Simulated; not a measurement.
# Charge state −1 of Na_i (8-fold void) in Na2MoO4 (Fd-3m), part 2 of 2

Wanted: the geometry of Na_i (8-fold void) at charge −1 in Na2MoO4 (Fd-3m), and the states that it brings. We take a cell of 56 host atoms with 1 Na put in.

Plane-wave PAW DFT, PBEsol; relaxation and single points of a defect supercell at fixed charge in a uniform background.

So far: The structure; Relaxing the atoms, PBEsol.

### Step 3. Levels and charges at this geometry

Level of this step: plane-wave PAW DFT, PBEsol; single point of a charged defect supercell on the structure relaxed with PBEsol.

Defect states can disperse in a cell of this size, so the energy is taken again at a 2×2×2 shifted mesh, on the relaxed structure. This run also reports how far each state near the gap is spread, and the spin density at the nuclei.

The sampling is now a 2×2×2 shifted mesh.

Input file qm1_M2.point/input.yaml:

```yaml
crystal:
  checkpoint: "../qm1_M2.relax.run"
  host: checkpoint
total_charge: -1
basis:
  ecutwfc: 420
  xc_grid: 2
hamiltonian:
  xc: pbesol
kpoints:
  mp_grid: { grid: [2, 2, 2], shift: [0.5, 0.5, 0.5] }
magnetization:
  spin_polarized: true
  initial_magnetization: 2
  spin_locking: { lock_magnetization: hard }
scf:
  occupations: { method: fermi_dirac, width: 0.01 }
  max_iter: 60
output:
  forces: true
  eigenvalues: true
  charged_corrections:
    epsilon: 2.94
    static_epsilon: 6.43
    defect_position: [0.0, 1.0, 0.0]
  eigenstates: { localisation: true }
  populations: true
  efg: {}
checkpoint:
  read: "../qm1_M2.relax.run"
  write: "../qm1_M2.point.run"
  compress: false
  write_wavefunctions: false
  write_every: 100000
```

Run with:

```console
dft run input.yaml --threads 4 --pin off --max-ram 7536MiB --backend cpu --events-out ev --progress --plain --runs-dir out
```

Numbers of over 12 decimals in the logs are rounded to 6 here.

What it wrote:

```text
[...]
crystal.checkpoint: the structure is that of <dir>, a `relax` run, at its step 15: its result, under pbesol at a charge of -1 e; 57 atoms read, 0 with a starting moment; crystal.structure_sha256 for this input is
Mo: output.efg is read without spin–orbit coupling, which moves field gradients at and beside such atoms by some per cent and up to a factor of two; PAW files take it under magnetization.noncollinear and magnetization.spin_orbit
[...]
Crystal: 57 atoms, lattice volume = 750.032 Å³
Basis set: ecut = 420 eV, 14771 PW (Γ), exchange–correlation on 128×128×128 points (8 copies of the dense FFT grid, shifted against one another)
Bands: 287, of which v1, the nominal top of the filled ones, is band 229 counted from 1 (228 counted from 0)
Symmetry: 1 space group operations
[...]
k-points: 4 of 8 (time reversal used)
[...]
Stability of the state it starts from, as read at its close in the collinear treatment: not read negative (Ritz values of 1 − χ₀K, real part plus size of imaginary part, from 0.87 to 1.1, by its mixing steps under no symmetry); [...]
Starting moments: Σ|m| = 2 μB on 57 of 57 sites; this step starts from the density that it was given
[...]
iter 1 solved again at ethr=2.86e-5 eV; its pass at ethr=3.10e-3 eV (dr2=1.31e-1 eV) is discarded
SCF iter   1: F=—  HF=-82239.467980 eV  |F-HF|=—  |Δ(HF+E_count)|=         —  Δρ=3.12e-3 (↑3.12e-3 ↓2.81e-5)  dr2=1.32e-1  dr2_m=1.67e-2  M=2.000 μB ∫|m|=2.089 μB  β_m=0.30  ethr=2.86e-5  ⟨swp⟩=4.0  Hψ=11970  notcnv=0
[...]
spin=Collinear: Kerker preconditioning applied to the charge; magnetization (m = ρ↑ − ρ↓) channel mixes plain (no charge-response kernel on spin).
SCF iter   2: F=—  HF=-82239.467278 eV  |F-HF|=—  |Δ(HF+E_count)|=   7.02e-4  Δρ=2.34e-3 (↑2.34e-3 ↓2.59e-4)  dr2=6.65e-2  dr2_m=9.06e-3  M=2.000 μB ∫|m|=2.086 μB  β_m=0.27  ethr=2.86e-5  ⟨swp⟩=2.0  Hψ=2631  notcnv=0
[...]
SCF iter  27: F=-82239.467139 eV  HF=-82239.467139 eV  |F-HF|=1.11e-9  |Δ(HF+E_count)|=  5.82e-11  Δρ=1.62e-7 (↑1.62e-7 ↓8.68e-8)  dr2=1.64e-9  dr2_m=3.66e-11  M=2.000 μB ∫|m|=2.084 μB  ethr=1.37e-12  ⟨swp⟩=2.0  Hψ=3038  notcnv=0
SCF 1 converged in 27 iterations: F = -82239.467139 eV  dr2 = 1.64e-9
[...]
SCF converged after 27 iterations
[...]
Magnetization: 2.0000 μB (230.0000 up, 228.0000 down)
Absolute magnetization: 2.0924 μB (∫|ρ↑−ρ↓|, with the PAW one-centre terms)
[...]
Per-site moments (μB) at R_I (Å): [(0.00222831, 0.923580), (0.00117594, 0.968159), (0.00122377, 0.969519), [... 54 left out ...]
Free energy (F): -82239.467139 eV
[...]
Internal energy: -82239.442756 eV  (E = F + TS)
E sigma→0 (E₀):  -82239.454948 eV
Entropy (-TS):   -0.024383 eV (-0.428 meV/atom)
Fermi energy:    8.839917 (↑ 8.839917, ↓ 6.713729) eV
[...]
--- Forces (eV/Å), atoms counted from 1 ---
  atom   1  Na    -0.00545548    -0.00431163    -0.00353862
  atom   2  Na    -0.00251284    -0.00176099    -0.00316760
  [... 3 atoms left out ...]
  atom   6  Na    -0.00610615    -0.00126100    -0.00152551
  [... 5 atoms left out ...]
  atom  12  Na    -0.00063861    -0.00153590    -0.00306062
  [... 2 atoms left out ...]
  atom  15  Na    -0.00087433    -0.00315920    -0.00403305
  [... 12 atoms left out ...]
  atom  28  O      0.03122434     0.00747683     0.02210569
  [... 2 atoms left out ...]
  atom  31  O      0.01297366    -0.01178716    -0.00768483
  [... 9 atoms left out ...]
  atom  41  O     -0.00037207     0.02111690     0.03107913
  [... 4 atoms left out ...]
  atom  46  O     -0.00229873     0.00659195     0.00833705
  [... 8 atoms left out ...]
  atom  55  O      0.02556360     0.02338554     0.01081720
  [... 1 atom left out ...]
  atom  57  Na     0.00237173     0.00007762    -0.00176967
  max |Σ_I F_I| component: 4.57e-5 eV/Å
--- PAW observables at the nuclei: V_zz in 10²¹ V/m², potentials from the cell's mean, atoms counted from 1 ---
  atom   1  Na V_zz =    +2.307642   η = 0.0180   by run symmetry: allowed
            electrostatic potential = -978.443301 V   contact ρ = 5876.513846 e/Å³   contact ρ_s (e/Å³): all electrons +0.144195, valence +0.140964
  [... 8 lines on atoms farther from the defect left out ...]
  atom   6  Na V_zz =    +2.383140   η = 0.0247   by run symmetry: allowed
[...]
atom  12  Na V_zz =    +2.397038   η = 0.0169   by run symmetry: allowed
[...]
atom  15  Na V_zz =    +2.419563   η = 0.0195   by run symmetry: allowed
[...]
atom  28  O  V_zz =    +2.412437   η = 0.0799   by run symmetry: allowed
[...]
atom  31  O  V_zz =    +2.600792   η = 0.3093   by run symmetry: allowed
[...]
atom  41  O  V_zz =    +2.490100   η = 0.1168   by run symmetry: allowed
[...]
atom  46  O  V_zz =    +2.499457   η = 0.0430   by run symmetry: allowed
[...]
atom  55  O  V_zz =    +2.492733   η = 0.1459   by run symmetry: allowed
[...]
atom  57  Na V_zz =    -0.130489   η = 0.7080   by run symmetry: allowed
[...]
--- Charged-cell corrections in eV (Makov–Payne, q = -1.000 e, ε = 2.940 of the electrons, 6.430 with the ions) ---
[...]
E_corr1          = +0.764750  (monopole, q²α_M/2εL)
  F Makov-Payne    = n/a  (the rows are of the electrons' constant alone; dft place-levels tells what screens the charge)
[...]
--- Band table (eV; the first three rows and the last of 8) ---
[...]
[... further k-points left out ...]
--- Löwdin populations: 57 sites ---
  site symbol       q [e]    m [muB]
     0     Na      8.2645     0.0121
     1     Na      8.2645     0.0040
  [... 3 atoms left out ...]
     5     Na      8.2616     0.0095
  [... 5 atoms left out ...]
    11     Na      8.2613     0.0092
  [... 2 atoms left out ...]
    14     Na      8.2604     0.0081
  [... 12 atoms left out ...]
    27      O      6.7756     0.0114
  [... 2 atoms left out ...]
    30      O      6.7424     0.0142
  [... 9 atoms left out ...]
    40      O      6.7876     0.0128
  [... 4 atoms left out ...]
    45      O      6.7891     0.0127
  [... 8 atoms left out ...]
    54      O      6.7868     0.0132
  [... 1 atom left out ...]
    56     Na      8.2427     0.0008
  spilling = 0.004820 (of n_electrons = 458.000000)
```

The job ended after 3 min (4 threads of Arm Neoverse V2, shared host; peak memory 4.3 GiB).

In the SCF lines HF is the Harris–Foulkes energy and dr2 the Hartree energy of the density residual, in eV; the loop may stop once dr2 is under the threshold and the program's other checks hold. Hψ counts applications of the Hamiltonian.

Under PBEsol at a 2×2×2 shifted mesh the largest force component on this structure is 0.06 eV/Å.

States next to the filling edge at the first k-point, on the run's own zero (eigenstates.tsv). The participation number counts the atoms that a state is spread over, of 57; bands count from 0.

| spin | band | energy (eV) | occupation | participation | largest share on | share |
| --- | --- | --- | --- | --- | --- | --- |
| down | 222 | 4.367 | 1.00 | 26.5 | O31 | 0.08 |
| down | 223 | 4.370 | 1.00 | 26.8 | O38 | 0.06 |
| down | 224 | 4.371 | 1.00 | 21.4 | O56 | 0.09 |
| down | 225 | 4.416 | 1.00 | 29.3 | O25 | 0.06 |
| down | 226 | 4.417 | 1.00 | 24.0 | O40 | 0.06 |
| down | 227 | 4.423 | 1.00 | 28.4 | O50 | 0.07 |
| down | 228 | 9.001 | 0.00 | 17.6 | Mo23 | 0.12 |
| down | 229 | 9.010 | 0.00 | 17.6 | Mo22 | 0.13 |
| down | 230 | 9.016 | 0.00 | 18.6 | Mo24 | 0.12 |
| down | 231 | 9.038 | 0.00 | 19.1 | Mo20 | 0.10 |
| down | 232 | 9.051 | 0.00 | 15.9 | Mo22 | 0.13 |
| up | 225 | 4.392 | 1.00 | 25.4 | O47 | 0.06 |
| up | 226 | 4.397 | 1.00 | 29.2 | O50 | 0.06 |
| up | 227 | 4.400 | 1.00 | 28.8 | O25 | 0.06 |
| up | 228 | 8.817 | 0.91 | 16.7 | Mo19 | 0.11 |
| up | 229 | 8.837 | 0.58 | 18.8 | Mo22 | 0.11 |
| up | 230 | 8.848 | 0.31 | 18.1 | Mo23 | 0.11 |
| up | 231 | 8.858 | 0.14 | 15.2 | Mo24 | 0.17 |
| up | 232 | 8.870 | 0.05 | 16.2 | Mo24 | 0.16 |
| up | 233 | 8.962 | 0.00 | 18.2 | Mo19 | 0.10 |
| up | 234 | 8.993 | 0.00 | 18.3 | Mo19 | 0.11 |
| up | 235 | 9.002 | 0.00 | 17.4 | Mo18 | 0.13 |

Valence electrons by atom (Löwdin), nearest atoms first, with the excess over far atoms of the same element, which can also hold differences between inequivalent host sites (the log counts sites from 0):

| atom | distance from the centre (Å) | electrons | excess |
| --- | --- | --- | --- |
| Na57 | 0.03 | 8.243 | -0.023 |
| O46 | 2.12 | 6.789 | 0.064 |
| O41 | 2.12 | 6.788 | 0.063 |
| O55 | 2.13 | 6.787 | 0.062 |
| O28 | 2.15 | 6.776 | 0.051 |
| Na1 | 2.33 | 8.264 | -0.001 |
| Na6 | 2.34 | 8.262 | -0.004 |
| Na15 | 2.35 | 8.260 | -0.005 |

The largest moments in the atoms' spheres: Mo19 0.12, Mo17 0.11, Mo23 0.11, Mo21 0.11, Mo18 0.11, Mo22 0.11 μB.

Contact couplings A = (2/3) μ0 ge μB gN μN ρs / (2S h), for each element's most abundant magnetic isotope:

| atom | isotope | distance from the centre (Å) | contact spin density (e/Å³) | A (MHz) |
| --- | --- | --- | --- | --- |
| Na1 | 23Na | 2.33 | 0.144 | 12.6 |
| Na6 | 23Na | 2.34 | 0.115 | 10.1 |
| Mo23 | 95Mo | 3.93 | -0.458 | 9.9 |
| Mo22 | 95Mo | 3.92 | -0.455 | 9.9 |
| Mo21 | 95Mo | 3.92 | -0.454 | 9.9 |
| Na12 | 23Na | 2.35 | 0.111 | 9.7 |
| Mo19 | 95Mo | 4.54 | -0.430 | 9.3 |
| Mo17 | 95Mo | 4.53 | -0.418 | 9.1 |
| Mo18 | 95Mo | 4.54 | -0.413 | 9.0 |
| Na15 | 23Na | 2.35 | 0.0983 | 8.6 |

### Step 4. A variation

The first relaxation is repeated from another random start, with a change in its input.

Input file qm1_M2.try0/input.yaml:

```yaml
crystal:
  lattice:
    - [9.08573038, 0.0, 0.0]
    - [0.0, 9.08573038, 0.0]
    - [0.0, 0.0, 9.08573038]
  atoms:
    - { symbol: Na, position: [0.125, 0.125, 0.125] }
    - { symbol: Na, position: [0.125, 0.625, 0.625] }
    - { symbol: Na, position: [0.625, 0.125, 0.625] }
    - { symbol: Na, position: [0.625, 0.625, 0.125] }
    - { symbol: Na, position: [0.125, 0.375, 0.375] }
    - { symbol: Na, position: [0.125, 0.875, 0.875] }
    - { symbol: Na, position: [0.625, 0.375, 0.875] }
    - { symbol: Na, position: [0.625, 0.875, 0.375] }
    - { symbol: Na, position: [0.375, 0.375, 0.125] }
    - { symbol: Na, position: [0.375, 0.875, 0.625] }
    - { symbol: Na, position: [0.875, 0.375, 0.625] }
    - { symbol: Na, position: [0.875, 0.875, 0.125] }
    - { symbol: Na, position: [0.375, 0.125, 0.375] }
    - { symbol: Na, position: [0.375, 0.625, 0.875] }
    - { symbol: Na, position: [0.875, 0.125, 0.875] }
    - { symbol: Na, position: [0.875, 0.625, 0.375] }
    - { symbol: Mo, position: [0.0, 0.0, 0.5] }
    - { symbol: Mo, position: [0.0, 0.5, 0.0] }
    - { symbol: Mo, position: [0.5, 0.0, 0.0] }
    - { symbol: Mo, position: [0.5, 0.5, 0.5] }
    - { symbol: Mo, position: [0.25, 0.25, 0.75] }
    - { symbol: Mo, position: [0.25, 0.75, 0.25] }
    - { symbol: Mo, position: [0.75, 0.25, 0.25] }
    - { symbol: Mo, position: [0.75, 0.75, 0.75] }
    - { symbol: O, position: [0.36275759, 0.36275759, 0.86275759] }
    - { symbol: O, position: [0.36275759, 0.86275759, 0.36275759] }
    - { symbol: O, position: [0.86275759, 0.36275759, 0.36275759] }
    - { symbol: O, position: [0.86275759, 0.86275759, 0.86275759] }
    - { symbol: O, position: [0.38724241, 0.11275759, 0.11275759] }
    - { symbol: O, position: [0.38724241, 0.61275759, 0.61275759] }
    - { symbol: O, position: [0.88724241, 0.11275759, 0.61275759] }
    - { symbol: O, position: [0.88724241, 0.61275759, 0.11275759] }
    - { symbol: O, position: [0.11275759, 0.11275759, 0.38724241] }
    - { symbol: O, position: [0.11275759, 0.61275759, 0.88724241] }
    - { symbol: O, position: [0.61275759, 0.11275759, 0.88724241] }
    - { symbol: O, position: [0.61275759, 0.61275759, 0.38724241] }
    - { symbol: O, position: [0.11275759, 0.38724241, 0.11275759] }
    - { symbol: O, position: [0.11275759, 0.88724241, 0.61275759] }
    - { symbol: O, position: [0.61275759, 0.38724241, 0.61275759] }
    - { symbol: O, position: [0.61275759, 0.88724241, 0.11275759] }
    - { symbol: O, position: [0.13724241, 0.13724241, 0.86275759] }
    - { symbol: O, position: [0.13724241, 0.63724241, 0.36275759] }
    - { symbol: O, position: [0.63724241, 0.13724241, 0.36275759] }
    - { symbol: O, position: [0.63724241, 0.63724241, 0.86275759] }
    - { symbol: O, position: [0.13724241, 0.36275759, 0.63724241] }
    - { symbol: O, position: [0.13724241, 0.86275759, 0.13724241] }
    - { symbol: O, position: [0.63724241, 0.36275759, 0.13724241] }
    - { symbol: O, position: [0.63724241, 0.86275759, 0.63724241] }
    - { symbol: O, position: [0.38724241, 0.38724241, 0.38724241] }
    - { symbol: O, position: [0.38724241, 0.88724241, 0.88724241] }
    - { symbol: O, position: [0.88724241, 0.38724241, 0.88724241] }
    - { symbol: O, position: [0.88724241, 0.88724241, 0.38724241] }
    - { symbol: O, position: [0.36275759, 0.13724241, 0.63724241] }
    - { symbol: O, position: [0.36275759, 0.63724241, 0.13724241] }
    - { symbol: O, position: [0.86275759, 0.13724241, 0.13724241] }
    - { symbol: O, position: [0.86275759, 0.63724241, 0.63724241] }
  supercell: [1, 1, 1]
  defects: [{ interstitial: { symbol: Na, position: [0.0, 1.0, 0.0] } }]
total_charge: -1
basis:
  ecutwfc: 420
  xc_grid: 2
hamiltonian:
  xc: pbesol
kpoints:
  mp_grid: { grid: [1, 1, 1], shift: [0.25, 0.25, 0.25] }
magnetization:
  spin_polarized: true
  initial_magnetization: 2
  spin_locking: { lock_magnetization: hard }
scf:
  occupations: { method: fermi_dirac, width: 0.3 }
  max_iter: 60
output:
  forces: true
  charged_corrections:
    epsilon: 2.94
    static_epsilon: 6.43
    defect_position: [0.0, 1.0, 0.0]
relax:
  f_tol: 0.02
  max_steps: 40
  random_displacement: { amplitude: 0.05, seed: 6411 }
```

What it wrote:

```text
[...]
band count auto-derived: 307 (N_el = 458.0; filled up to band 230; 287 by the electrons, moments and atoms)
[...]
Crystal: 57 atoms, lattice volume = 750.032 Å³
Basis set: ecut = 420 eV, 14771 PW (Γ), exchange–correlation on 128×128×128 points (8 copies of the dense FFT grid, shifted against one another)
Bands: 307, of which v1, the nominal top of the filled ones, is band 229 counted from 1 (228 counted from 0)
Symmetry: 1 space group operations
k-points: 1
[...]
Starting moments: Σ|m| = 2 μB on 57 of 57 sites
[...]
SCF iter   1: F=—  HF=-82236.263404 eV  |F-HF|=—  |Δ(HF+E_count)|=         —  Δρ=5.33e-2 (↑5.33e-2 ↓5.29e-2)  dr2=1.97e2  dr2_m=4.73e-2  M=2.000 μB ∫|m|=2.000 μB  β_m=0.30  ethr=3.10e-3  ⟨swp⟩=5.0  Hψ=2210  notcnv=0
[...]
SCF iter  12: F=-82237.666822 eV  HF=-82237.666823 eV  |F-HF|=3.84e-7  |Δ(HF+E_count)|=   1.71e-7  Δρ=4.31e-6 (↑4.31e-6 ↓2.14e-6)  dr2=5.60e-7  dr2_m=1.98e-8  M=2.000 μB ∫|m|=2.046 μB  ethr=6.70e-10  ⟨swp⟩=2.0  Hψ=1080  notcnv=0
SCF 1 converged in 12 iterations: F = -82237.666822 eV  dr2 = 5.60e-7
[...]
relax step   1: F+E_penalty+E_count = -82237.66682247 eV  Δ(F+E_penalty+E_count) = +0.000e0 eV  max|allowed force component| = 4.962e0 eV/Å  Δτ_max = 0.0000 Å  (12 SCF iters, dr2 threshold 1.00e-5 eV, accepted)
[...]
atom  15  Na     0.00100712    -0.00177981     0.00230189
  [... 12 atoms left out ...]
  atom  28  O     -0.00544921    -0.00764915    -0.00403717
  [... 8 atoms left out ...]
  atom  37  O     -0.00198296     0.00040369    -0.00253039
  [... 3 atoms left out ...]
  atom  41  O      0.00793431     0.00534673    -0.00353409
  [... 4 atoms left out ...]
  atom  46  O      0.00878111    -0.00792058     0.00958864
  [... 8 atoms left out ...]
  atom  55  O     -0.00429531     0.00542276     0.00738645
  [... 1 atom left out ...]
  atom  57  Na    -0.00077698     0.00088025    -0.00165240
  max |Σ_I F_I| component: 3.11e-5 eV/Å
--- Charged-cell corrections in eV (Makov–Payne, q = -1.000 e, ε = 6.430) ---
[...]
E_corr1          = +0.349668  (monopole, q²α_M/2εL)
[...]
--- Band table (eV) ---
[...]
--- Relaxed structure (5 steps of the walk, 5 accepted, 0 SCFs on fresh bases) ---
  F+E_penalty+E_count = -82240.98700595 eV   max|allowed force component| = 1.072e-2 eV/Å
  atoms:
    - { symbol: Na, position: [0.149424, 0.149080, 0.148955] }
    - { symbol: Na, position: [0.126352, 0.621734, 0.621753] }
[...]
- { symbol: Na, position: [0.149454, 0.852120, 0.852018] }
[...]
- { symbol: Na, position: [0.852060, 0.851731, 0.149390] }
[...]
- { symbol: Na, position: [0.852198, 0.149369, 0.851715] }
[...]
- { symbol: O, position: [0.865350, 0.865377, 0.865267] }
    [... 8 atoms left out ...]
    - { symbol: O, position: [0.115635, 0.389893, 0.115573] }
    [... 3 atoms left out ...]
    - { symbol: O, position: [0.135453, 0.135482, 0.865410] }
    [... 4 atoms left out ...]
    - { symbol: O, position: [0.135596, 0.865378, 0.135496] }
    [... 8 atoms left out ...]
    - { symbol: O, position: [0.865275, 0.135655, 0.135653] }
    [... 1 atom left out ...]
    - { symbol: Na, position: [0.000239, 0.000440, 0.000606] }
[key lines of the parts left out:]
SCF converged after 7 iterations
Magnetization: 2.0000 μB (230.0000 up, 228.0000 down)
Free energy (F): -82240.987006 eV
Fermi energy:    8.390790 (↑ 8.390790, ↓ 6.786917) eV
```

Run time: 1.9 min. Hardware: 4 threads; peak memory 2.5 GiB.

The run converged with other settings, drawn as a test and not checked for convergence; the results below rest on the first set.

What was changed: wide smearing.

Its energy stands 1.531 eV below that of the sound run, in free energy, which holds the smearing's entropy term.

From the caveats of place-levels on the PBEsol run of this state at a 2×2×2 shifted mesh, each cut to its opening words:

- charge −1 (2 μB): it parts from the run at its places by a charge that spreads by about 4.4 Å along one vector (1.6 Å or more is wide), by its potential at epsilon 2.94, taken [...]
- charge −1 (2 μB): a band-filling correction moves a carrier to the host's band edge, which changes its energy by -0.165 eV
- charge −1 (2 μB): its displacements don't fall off away from the defect: farther atoms stand 0.012 Å off the host's places

### Step 5. Results

| Item | Value |
| --- | --- |
| charge | −1 |
| total moment | 2.00 μB, locked in the input |
| energy gained in the first finished relaxation of this state as set up | 3.48 eV, from the start as set up |
| largest displacement from the places given at the start | 0.38 Å |
| neighbours of Na57 | O 2.12, O 2.13, O 2.13, O 2.13, Na 2.33, Na 2.34, Na 2.34, Na 2.36 Å |
| states at the filling edge | filled in part |

**Reading.** At charge −1 the cell relaxes by 3.48 eV from its start (a figure that depends in part on that start) in its first finished relaxation; after the last one (PBEsol) atoms stand up to 0.38 Å from the places given at the start. place-levels (PBEsol) holds charge −1 at 2 μB (lowest) and 0 μB (0.07 eV over the lowest), and puts (0/−1) at 4.46 eV (with band filling) above the valence top, with a gap of 4.45 eV. The energy fell by 3.483 eV from the randomly displaced start; against the sites as typed, Na12 ends farthest off, by 0.38 Å, once the mean shift is taken out. Against a neutral run at the same places, place-levels reads the difference in charge as wide (4.36 Å where it is widest against the cell, wide from 1.57 Å); the carrier so read can be that of either run. Under PBEsol at a 2×2×2 shifted mesh, some levels at the filling edge are filled in part, under a smearing of 0.01 eV. Under PBEsol at a 2×2×2 shifted mesh, the place-levels run that reads this state adds a band-filling term of -0.16 eV, which it does where it finds carriers beyond a band edge of the host. Under PBEsol the spin or a carrier reads as spread out; as far as it is, those hyperfine couplings shrink as the cell grows and aren't those of a centre alone. Keep in mind: PBEsol makes the gap too small and tends to spread out bound carriers.

[Logs are printed without paths, hosts, clocks, repeated set-up lines and the standing remarks that a program may print on its own settings, such as how far it seeks lower states.]

[Hosts, paths, dates, database ids (printed as entryN), source tags and the programs' standing remarks are cut or masked in the printed files.]

[A defect's name tells the site on which it was built; relaxed atoms can leave that site.]

[For some hosts the program warned that the k-mesh of the response run may be too coarse for force constants and the static dielectric constant; such warnings are not shown here.]
